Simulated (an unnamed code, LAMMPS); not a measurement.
**What do other settings change for ionic liquid ethylpyridinium Br- with water at 450 K (195 atoms)?**

Density of this cell: 1.28 g/cm³. The cell holds 195 atoms: 63 C, 9 N, 106 H, 8 O and 9 Br. Cell: a = 13.371 Å, b = 13.371 Å, c = 13.371 Å, α = 90.0°, β = 90.0°, γ = 90.0°. 9 ethylpyridinium, 9 Br-, 8 H2O placed at random, at 1.28 g/cm³; overlaps pushed apart, then 10 ps at 700 K with Joung-Cheatham ions (J. Phys. Chem. B 112, 9020 (2008)); MMFF94 bonds, angles, torsions, charges and radii (Halgren, J. Comput. Chem. 17, 490 (1996)) in harmonic and 12-6 forms; SPC/E water (Berendsen, Grigera and Straatsma, J. Phys. Chem. 91, 6269 (1987)); charges of ions scaled by 0.8. Snapshot after 30 ps at 450 K and fixed volume.

Geometry: as built.

Reference run: Kohn-Sham DFT, PBE+D3(BJ), PAW (set soft_2), plane waves (unnamed code), cutoff 420 eV, Γ point, gaussian smearing of 0.05 eV.

- r.m.s. force component: 0.9737 eV/Å
- pressure: 0.2655 GPa
- gap (highest filled to lowest empty level): 0.8063 eV
- SCF cycles: 10
- time: 19 s on 8 threads of AMD EPYC 7R13 (Zen 3), shared host

Variants, in no order:
A. functional PBEsol+D3(BJ)
B. cutoff 300 eV
C. cutoff 600 eV
D. k-mesh 2×2×2

Q: Order the variants from the smallest to the largest r.m.s. change of the forces.

D, C, B, A.

| variant | Δ force, r.m.s. (meV/Å) | share of r.m.s. force (%) |
| --- | --- | --- |
| D. k-mesh 2×2×2 | 0.85 | 0.0873 |
| C. cutoff 600 eV | 5.33 | 0.547 |
| B. cutoff 300 eV | 62.3 | 6.39 |
| A. functional PBEsol+D3(BJ) | 125 | 12.9 |

[Hosts, paths, dates, database ids (printed as entryN), source tags and the programs' standing remarks are cut or masked in the printed files.]

[The MMFF94 radii named for the starting cell were scaled by 0.96; in molecules described by MMFF94, hydrogen bound to N, O or S took a small fixed 12-6 site in their place.]
